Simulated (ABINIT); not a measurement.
# Li3OBr (Pm-3m): G0W0 in ABINIT against the wavefunction cutoff in GW

Wanted: the cheapest wavefunction cutoff in GW that holds the gap of Li3OBr (Pm-3m).

Main program and level: ABINIT 10.8.3; LDA and many-body steps on it, plane waves.

**1. Set-up**

It takes space group Pm-3m (No. 221, cubic). The conventional cell has a = 3.949 Å, b = 3.949 Å, c = 3.949 Å, α = 90.00°, β = 90.00°, γ = 90.00°. Li has 2 O at 1.97 Å and 8 Li at 2.79 Å and 4 Br at 2.79 Å nearest. Br has 12 Li at 2.79 Å nearest. O has 6 Li at 1.97 Å nearest. Farther neighbours and most contacts between anions are not listed.

Structure file:

```cif
data_structure
_symmetry_space_group_name_H-M 'Pm-3m'
_symmetry_Int_Tables_number 221
_cell_length_a 3.9486
_cell_length_b 3.9486
_cell_length_c 3.9486
_cell_angle_alpha 90.000
_cell_angle_beta 90.000
_cell_angle_gamma 90.000
_cell_volume 61.57
loop_
_atom_site_label
_atom_site_type_symbol
_atom_site_symmetry_multiplicity
_atom_site_Wyckoff_symbol
_atom_site_fract_x
_atom_site_fract_y
_atom_site_fract_z
_atom_site_occupancy
Li1 Li 3 d 0.50000 0.00000 0.00000 1
Br1 Br 1 b 0.50000 0.50000 0.50000 1
O1 O 1 a 0.00000 0.00000 0.00000 1
```

The cell and positions are those that the Materials Project relaxed with its own functionals (PBE, PBE+U or r2SCAN), kept fixed.

**2. Screening, 2×2×2 mesh, 36 bands, screening to 106.1 eV**

This step: ABINIT 10.8.3; RPA screening on LDA, plane waves, norm-conserving pseudopotentials.

The RPA dielectric matrix is built and inverted for each q.

run.abi reads:

```
acell 3*1.0 Angstrom
rprim 
  3.948643000000 0.000000000000 0.000000000000
  0.000000000000 3.948643000000 0.000000000000
  0.000000000000 0.000000000000 3.948643000000
ntypat 3
znucl 3 35 8
natom 5
typat 1 1 1 2 3
xred 
  0.500000000000 0.000000000000 0.000000000000
  0.000000000000 0.000000000000 0.500000000000
  0.000000000000 0.500000000000 0.000000000000
  0.500000000000 0.500000000000 0.500000000000
  0.000000000000 0.000000000000 0.000000000000
pp_dirpath "pseudos"
pseudos "Li.upf, Br.upf, O.upf"
ecut 36
ngkpt 2 2 2
nshiftk 1
shiftk 0 0 0
kptopt 1
chksymbreak 0
istwfk *1
occopt 1
irdwfk 1
optdriver 3
nband 36
ecuteps 3.9
inclvkb 2
awtr 1
symchi 1
ecutwfn 10.8
indata_prefix "in"
outdata_prefix "out"
tmpdata_prefix "tmp"
```

Run with:

```
$ OMP_NUM_THREADS=1 mpirun -n 4 abinit run.abi > log
```

What it wrote:

```text
.Version 10.8.3 of ABINIT. v10.8.2 released Aug 2026.

 Symmetries : space group Pm -3 m (#221); Bravais cP (primitive cubic)
[... echo of the input left out ...]
== DATASET  1 ==================================================================
-   mpi_nproc: 4, omp_nthreads: 1 (-1 if OMP is not activated)

--- !DatasetInfo
iteration_state: {dtset: 1, }
dimensions: {natom: 5, nkpt: 4, mband: 36, nsppol: 1, nspinor: 1, nspden: 1, mpw: 739, }
cutoff_energies: {ecut:  10.8, pawecutdg:  -1.0, }
electrons: {nelect:   2.20000000E+01, charge:   0.00000000E+00, occopt:   1.00000000E+00, tsmear:   1.00000000E-02, }

 SCREENING: Calculation of the susceptibility and dielectric matrices

 Based on a program developped by R.W. Godby, V. Olevano, G. Onida, and L. Reining.
 Incorporated in ABINIT by V. Olevano, G.-M. Rignanese, and M. Torrent.
.Using double precision arithmetic ; gwpc =  8

[... cell and pseudopotentials left out ...]
--------------------------------------------------------------------------------

 ==== K-mesh for the wavefunctions ====
 Number of points in the irreducible wedge :     4
[... list of points left out ...]
 Together with 48 symmetry operations and time-reversal symmetry
 yields     8 points in the full Brillouin Zone.

 ==== Q-mesh for the screening function ====
 Number of points in the irreducible wedge :     4
[... list of points left out ...]
 Together with 48 symmetry operations and time-reversal symmetry
 yields     8 points in the full Brillouin Zone.

 setmesh: FFT mesh size selected  =    18x   18x   18
          total number of points  =         5832

 vcoul_init : cutoff-mode = AUXILIARY_FUNCTION
 q-points for optical limit:   1
     1)      0.000010    0.000020    0.000030

- screening: taking advantage of time-reversal symmetry
- Maximum band index for partially occupied states nbvw = 11
- Remaining bands to be divided among processors   nbcw = 25
- Number of bands treated by each node ~6

 Number of electrons calculated from density =   21.8090; Expected =   22.0000
 average of density, n =  0.052492
 r_s =    1.6568
 omega_plasma =   22.1006 [eV]

 calculating chi0 at frequencies [eV] :
  1    0.000000E+00    0.000000E+00
  2    0.000000E+00    2.210056E+01

--------------------------------------------------------------------------------
  q-point number  1        q = ( 0.000000, 0.000000, 0.000000) [r.l.u.]
--------------------------------------------------------------------------------
[... chi0 elements left out ...]
 For q-point:  0.000010 0.000020 0.000030
  dielectric constant =   4.5637
  dielectric constant without local fields =   5.1124

  Average fulfillment of the sum rule on Im[epsilon] for q-point    1 :     35.29  [%]
[... wings left out ...]
  q-point number  2        q = ( 0.500000, 0.000000, 0.000000) [r.l.u.]
--------------------------------------------------------------------------------
[... chi0 elements left out ...]
  Average fulfillment of the sum rule on Im[epsilon] for q-point    2 :     48.56  [%]

 [... 2 further q-points ...]
```

Elapsed: 3.7 s, on 4 MPI ranks of Arm Neoverse N1, shared host; peak memory 0.26 GiB; 14 s of CPU time.

This step gave:

```yaml
eps_infinity_with_local_fields_on_this_mesh_along_the_program_s_q_direction: 4.564
the_same_without_local_fields: 5.112
plasma_frequency: 22.10 eV
plane_waves_in_the_screening_matrix: 171
```

Local fields lower ε∞ by 11 %. On a Γ-centred mesh this coarse the value itself is usually too large, while a short band sum pulls it down.

**3. 10.8 Ha**

This step: G0W0 on LDA, plane waves, norm-conserving pseudopotentials.

run.abi, as its differences from that of step 2:

```diff
@@ -26,8 +26,17 @@
 irdwfk 1
-optdriver 3
+optdriver 4
 nband 36
+gwcalctyp 0
+ecutsigx 10.8
+symsigma 1
+nkptgw 2
+kptgw 
+  0.5000000000 0.5000000000 0.0000000000
+  0.0000000000 0.0000000000 0.0000000000
+bdgw 
+  10 13
+  9 14
 ecuteps 3.9
-inclvkb 2
-awtr 1
-symchi 1
+irdscr 1
+ppmodel 1
 ecutwfn 10.8
```

What it wrote:

```text
.Version 10.8.3 of ABINIT. v10.8.2 released Aug 2026.

 Symmetries : space group Pm -3 m (#221); Bravais cP (primitive cubic)
[... echo of the input left out ...]
== DATASET  1 ==================================================================
-   mpi_nproc: 4, omp_nthreads: 1 (-1 if OMP is not activated)

--- !DatasetInfo
iteration_state: {dtset: 1, }
dimensions: {natom: 5, nkpt: 4, mband: 36, nsppol: 1, nspinor: 1, nspden: 1, mpw: 739, }
cutoff_energies: {ecut:  10.8, pawecutdg:  -1.0, }
electrons: {nelect:   2.20000000E+01, charge:   0.00000000E+00, occopt:   1.00000000E+00, tsmear:   1.00000000E-02, }

 SIGMA: Calculation of the GW corrections

 Based on a program developped by R.W. Godby, V. Olevano, G. Onida, and L. Reining.
 Incorporated in ABINIT by V. Olevano, G.-M. Rignanese, and M. Torrent.
.Using double precision arithmetic ; gwpc =  8

[... cell and pseudopotentials left out ...]
--------------------------------------------------------------------------------

 ==== K-mesh for the wavefunctions ====
 Number of points in the irreducible wedge :     4
[... list of points left out ...]
 Together with 48 symmetry operations and time-reversal symmetry
 yields     8 points in the full Brillouin Zone.

 ==== Q-mesh for screening function ====
 Number of points in the irreducible wedge :     4
[... list of points left out ...]
 Together with 48 symmetry operations and time-reversal symmetry
 yields     8 points in the full Brillouin Zone.

 vcoul_init : cutoff-mode = AUXILIARY_FUNCTION
 q-points for optical limit:   1
     1)      0.000010    0.000020    0.000030
 setmesh: FFT mesh size selected  =    24x   24x   24
          total number of points  =        13824

 Number of electrons calculated from density =   21.8090; Expected =   22.0000
 average of density, n =  0.052492
 r_s =    1.6568
 omega_plasma =   22.1006 [eV]

 === KS Band Gaps ===
  >>>> For spin  1
   Minimum direct gap =   4.2527 [eV], located at k-point      :   0.5000  0.5000  0.0000
   Fundamental gap    =   4.2527 [eV], Top of valence bands at :   0.5000  0.5000  0.0000
                                       Bottom of conduction at :   0.5000  0.5000  0.0000
 SIGMA fundamental parameters:
 PLASMON POLE MODEL  1
 number of plane-waves for SigmaX                  739
 number of plane-waves for SigmaC and W            171
 number of plane-waves for wavefunctions           739
 number of bands                                    36
 number of independent spin polarizations            1
 number of spinorial components                      1
 number of k-points in IBZ                           4
 number of q-points in IBZ                           4
 number of symmetry operations                      48
 number of k-points in BZ                            8
 number of q-points in BZ                            8
 number of frequencies for dSigma/dE                 9
 frequency step for dSigma/dE [eV]                0.25
 number of omega for Sigma on real axis              0
 max omega for Sigma on real axis  [eV]           0.00
 zcut for avoiding poles [eV]                     0.10

 EPSILON^-1 parameters (SCR file):
 dimension of the eps^-1 matrix on file            171
 dimension of the eps^-1 matrix used               171
 number of plane-waves for wavefunctions           739
 number of bands                                    36
 number of q-points in IBZ                           4
 number of frequencies                               2
 number of real frequencies                          1
 number of imag frequencies                          1

 matrix elements of self-energy operator (all in [eV])

 Perturbative Calculation

--- !SelfEnergy_ee
iteration_state: {dtset: 1, }
kpoint     : [   0.500,    0.500,    0.000, ]
spin       : 1
KS_gap     :    4.253
QP_gap     :    5.949
Delta_QP_KS:    1.696
data: !SigmaeeData |
     Band     E0 <VxcDFT>   SigX SigC(E0)      Z dSigC/dE  Sig(E)    E-E0       E
       10   1.879 -17.236 -21.806   4.344   0.779  -0.283 -17.412  -0.176   1.703
       11   1.879 -17.236 -21.806   4.344   0.779  -0.283 -17.412  -0.176   1.703
       12   6.132  -8.591  -3.567  -3.214   0.840  -0.191  -7.071   1.520   7.652
       13   7.831  -9.861  -4.817  -3.103   0.835  -0.197  -8.240   1.621   9.452

--- !SelfEnergy_ee
iteration_state: {dtset: 1, }
kpoint     : [   0.000,    0.000,    0.000, ]
spin       : 1
KS_gap     :    4.876
QP_gap     :    6.628
Delta_QP_KS:    1.752
data: !SigmaeeData |
     Band     E0 <VxcDFT>   SigX SigC(E0)      Z dSigC/dE  Sig(E)    E-E0       E
        9   1.464 -16.431 -20.839   4.125   0.783  -0.278 -16.653  -0.222   1.242
       10   1.464 -16.431 -20.839   4.125   0.783  -0.278 -16.653  -0.222   1.242
       11   1.464 -16.431 -20.839   4.125   0.783  -0.278 -16.653  -0.222   1.242
       12   6.340  -9.956  -4.873  -3.247   0.833  -0.201  -8.426   1.530   7.871
       13   8.012  -8.578  -3.602  -3.202   0.838  -0.193  -7.092   1.486   9.498
       14   8.012  -8.578  -3.602  -3.202   0.838  -0.193  -7.092   1.486   9.498

== END DATASET(S) ==============================================================
================================================================================

 -outvars: echo values of variables after computation  --------
           etotal      0.0000000000E+00
            nband          36
             nkpt           4
          spgroup         221
 [... the other variables as echoed above ...]

 Calculation completed.
```

Run time: 4.2 s. Hardware: 4 MPI ranks; peak memory 0.29 GiB.

Numbers from this step:

| Property | Result |
| --- | --- |
| G0W0 gap on the points computed | 5.949 eV |
| starting gap on the mesh | 4.253 eV |
| k of the valence top | 0.5, 0.5, 0 |
| k of the conduction bottom | 0.5, 0.5, 0 |
| Z at the valence top | 0.779 |
| Z at the conduction bottom | 0.84 |
| least direct G0W0 gap on the computed points | 5.949 eV |

**4. Screening, 2×2×2 mesh, 36 bands, screening to 106.1 eV**

This step: RPA screening on LDA, plane waves, norm-conserving pseudopotentials.

run.abi, as its differences from that of step 3:

```diff
@@ -26,18 +26,9 @@
 irdwfk 1
-optdriver 4
+optdriver 3
 nband 36
-gwcalctyp 0
-ecutsigx 10.8
-symsigma 1
-nkptgw 2
-kptgw 
-  0.5000000000 0.5000000000 0.0000000000
-  0.0000000000 0.0000000000 0.0000000000
-bdgw 
-  10 13
-  9 14
 ecuteps 3.9
-irdscr 1
-ppmodel 1
-ecutwfn 10.8
+inclvkb 2
+awtr 1
+symchi 1
+ecutwfn 18
 indata_prefix "in"
```

What it wrote:

```text
.Version 10.8.3 of ABINIT. v10.8.2 released Aug 2026.

 Symmetries : space group Pm -3 m (#221); Bravais cP (primitive cubic)
[... echo of the input left out ...]
== DATASET  1 ==================================================================
-   mpi_nproc: 4, omp_nthreads: 1 (-1 if OMP is not activated)

--- !DatasetInfo
iteration_state: {dtset: 1, }
dimensions: {natom: 5, nkpt: 4, mband: 36, nsppol: 1, nspinor: 1, nspden: 1, mpw: 1568, }
cutoff_energies: {ecut:  18.0, pawecutdg:  -1.0, }
electrons: {nelect:   2.20000000E+01, charge:   0.00000000E+00, occopt:   1.00000000E+00, tsmear:   1.00000000E-02, }

 SCREENING: Calculation of the susceptibility and dielectric matrices

 Based on a program developped by R.W. Godby, V. Olevano, G. Onida, and L. Reining.
 Incorporated in ABINIT by V. Olevano, G.-M. Rignanese, and M. Torrent.
.Using double precision arithmetic ; gwpc =  8

[... cell and pseudopotentials left out ...]
--------------------------------------------------------------------------------

 ==== K-mesh for the wavefunctions ====
 Number of points in the irreducible wedge :     4
[... list of points left out ...]
 Together with 48 symmetry operations and time-reversal symmetry
 yields     8 points in the full Brillouin Zone.

 ==== Q-mesh for the screening function ====
 Number of points in the irreducible wedge :     4
[... list of points left out ...]
 Together with 48 symmetry operations and time-reversal symmetry
 yields     8 points in the full Brillouin Zone.

 setmesh: FFT mesh size selected  =    24x   24x   24
          total number of points  =        13824

 vcoul_init : cutoff-mode = AUXILIARY_FUNCTION
 q-points for optical limit:   1
     1)      0.000010    0.000020    0.000030

- screening: taking advantage of time-reversal symmetry
- Maximum band index for partially occupied states nbvw = 11
- Remaining bands to be divided among processors   nbcw = 25
- Number of bands treated by each node ~6

 Number of electrons calculated from density =   21.9818; Expected =   22.0000
 average of density, n =  0.052908
 r_s =    1.6525
 omega_plasma =   22.1880 [eV]

 calculating chi0 at frequencies [eV] :
  1    0.000000E+00    0.000000E+00
  2    0.000000E+00    2.218795E+01

--------------------------------------------------------------------------------
  q-point number  1        q = ( 0.000000, 0.000000, 0.000000) [r.l.u.]
--------------------------------------------------------------------------------
[... chi0 elements left out ...]
 For q-point:  0.000010 0.000020 0.000030
  dielectric constant =   4.4936
  dielectric constant without local fields =   5.0353

  Average fulfillment of the sum rule on Im[epsilon] for q-point    1 :     35.39  [%]
[... wings left out ...]
  q-point number  2        q = ( 0.500000, 0.000000, 0.000000) [r.l.u.]
--------------------------------------------------------------------------------
[... chi0 elements left out ...]
  Average fulfillment of the sum rule on Im[epsilon] for q-point    2 :     48.61  [%]

 [... 2 further q-points ...]
```

It took 4.3 s on 4 MPI ranks; peak memory 0.29 GiB.

This step gave:

```yaml
eps_infinity_with_local_fields_on_this_mesh_along_the_program_s_q_direction: 4.494
the_same_without_local_fields: 5.035
plasma_frequency: 22.19 eV
plane_waves_in_the_screening_matrix: 171
```

**5. 18 Ha**

The self-energy is evaluated for the states that the input lists, and the levels follow from it, in one-shot runs by the linearised quasiparticle equation.

This step: G0W0 on LDA, plane waves, norm-conserving pseudopotentials.

run.abi, as its differences from that of step 4:

```diff
@@ -26,8 +26,17 @@
 irdwfk 1
-optdriver 3
+optdriver 4
 nband 36
+gwcalctyp 0
+ecutsigx 18
+symsigma 1
+nkptgw 2
+kptgw 
+  0.5000000000 0.5000000000 0.0000000000
+  0.0000000000 0.0000000000 0.0000000000
+bdgw 
+  10 13
+  9 14
 ecuteps 3.9
-inclvkb 2
-awtr 1
-symchi 1
+irdscr 1
+ppmodel 1
 ecutwfn 18
```

What it wrote:

```text
.Version 10.8.3 of ABINIT. v10.8.2 released Aug 2026.

 Symmetries : space group Pm -3 m (#221); Bravais cP (primitive cubic)
[... echo of the input left out ...]
== DATASET  1 ==================================================================
-   mpi_nproc: 4, omp_nthreads: 1 (-1 if OMP is not activated)

--- !DatasetInfo
iteration_state: {dtset: 1, }
dimensions: {natom: 5, nkpt: 4, mband: 36, nsppol: 1, nspinor: 1, nspden: 1, mpw: 1568, }
cutoff_energies: {ecut:  18.0, pawecutdg:  -1.0, }
electrons: {nelect:   2.20000000E+01, charge:   0.00000000E+00, occopt:   1.00000000E+00, tsmear:   1.00000000E-02, }

 SIGMA: Calculation of the GW corrections

 Based on a program developped by R.W. Godby, V. Olevano, G. Onida, and L. Reining.
 Incorporated in ABINIT by V. Olevano, G.-M. Rignanese, and M. Torrent.
.Using double precision arithmetic ; gwpc =  8

[... cell and pseudopotentials left out ...]
--------------------------------------------------------------------------------

 ==== K-mesh for the wavefunctions ====
 Number of points in the irreducible wedge :     4
[... list of points left out ...]
 Together with 48 symmetry operations and time-reversal symmetry
 yields     8 points in the full Brillouin Zone.

 ==== Q-mesh for screening function ====
 Number of points in the irreducible wedge :     4
[... list of points left out ...]
 Together with 48 symmetry operations and time-reversal symmetry
 yields     8 points in the full Brillouin Zone.

 vcoul_init : cutoff-mode = AUXILIARY_FUNCTION
 q-points for optical limit:   1
     1)      0.000010    0.000020    0.000030
 setmesh: FFT mesh size selected  =    30x   30x   30
          total number of points  =        27000

 Number of electrons calculated from density =   21.9818; Expected =   22.0000
[...]
number of omega for Sigma on real axis              0
 max omega for Sigma on real axis  [eV]           0.00
 zcut for avoiding poles [eV]                     0.10

 EPSILON^-1 parameters (SCR file):
 dimension of the eps^-1 matrix on file            171
 dimension of the eps^-1 matrix used               171
 number of plane-waves for wavefunctions          1503
 number of bands                                    36
 number of q-points in IBZ                           4
 number of frequencies                               2
 number of real frequencies                          1
 number of imag frequencies                          1

 matrix elements of self-energy operator (all in [eV])

 Perturbative Calculation

--- !SelfEnergy_ee
iteration_state: {dtset: 1, }
kpoint     : [   0.500,    0.500,    0.000, ]
spin       : 1
KS_gap     :    4.253
QP_gap     :    6.011
Delta_QP_KS:    1.758
data: !SigmaeeData |
     Band     E0 <VxcDFT>   SigX SigC(E0)      Z dSigC/dE  Sig(E)    E-E0       E
       10   1.879 -17.871 -22.699   4.520   0.773  -0.294 -18.109  -0.238   1.641
       11   1.879 -17.871 -22.699   4.520   0.773  -0.294 -18.109  -0.238   1.641
       12   6.132  -8.595  -3.576  -3.210   0.840  -0.191  -7.075   1.520   7.652
[...]
--- !SelfEnergy_ee
iteration_state: {dtset: 1, }
kpoint     : [   0.000,    0.000,    0.000, ]
spin       : 1
KS_gap     :    4.876
QP_gap     :    6.673
Delta_QP_KS:    1.796
data: !SigmaeeData |
     Band     E0 <VxcDFT>   SigX SigC(E0)      Z dSigC/dE  Sig(E)    E-E0       E
[...]
13   8.012  -8.663  -3.708  -3.198   0.837  -0.195  -7.193   1.470   9.482
       14   8.012  -8.663  -3.708  -3.198   0.837  -0.195  -7.193   1.470   9.482

== END DATASET(S) ==============================================================
================================================================================

 -outvars: echo values of variables after computation  --------
           etotal      0.0000000000E+00
            nband          36
             nkpt           4
          spgroup         221
 [... the other variables as echoed above ...]

 Calculation completed.
```

Elapsed: 4.4 s, on 4 MPI ranks; peak memory 0.31 GiB.

Numbers from this step:

| Quantity | Value |
| --- | --- |
| G0W0 gap on the points computed | 6.011 eV |
| starting gap on the mesh | 4.253 eV |
| k of the valence top | 0.5, 0.5, 0 |
| k of the conduction bottom | 0.5, 0.5, 0 |
| Z at the valence top | 0.773 |
| Z at the conduction bottom | 0.84 |
| least direct G0W0 gap on the computed points | 6.011 eV |

The gap on the mesh goes from 4.25 eV to 6.01 eV, a correction of +1.76 eV.

(Continued in part 2 of 2.)

[Paths, hosts, dates, memory and timing lines, banners, echoed tables and standing remarks are left out of the program output.]

[Logs are printed without paths, hosts, clocks, repeated set-up lines and the standing remarks that a program may print on its own settings, such as how far it seeks lower states.]

[Runs of the session that timed out or met a known fault of the program may be left out.]

[Hosts, paths, dates, database ids (printed as entryN), source tags and the programs' standing remarks are cut or masked in the printed files.]

[G0W0 gaps are taken among the corrected bands and points alone; a level outside them can change the order at an edge.]

[Where the unnamed code stands beside ABINIT at settings called matched, ABINIT's density can come from a denser mesh and the files from another edition; pairs whose starting gaps differed by over 0.03 eV were left out, so agreement reads better than it is.]
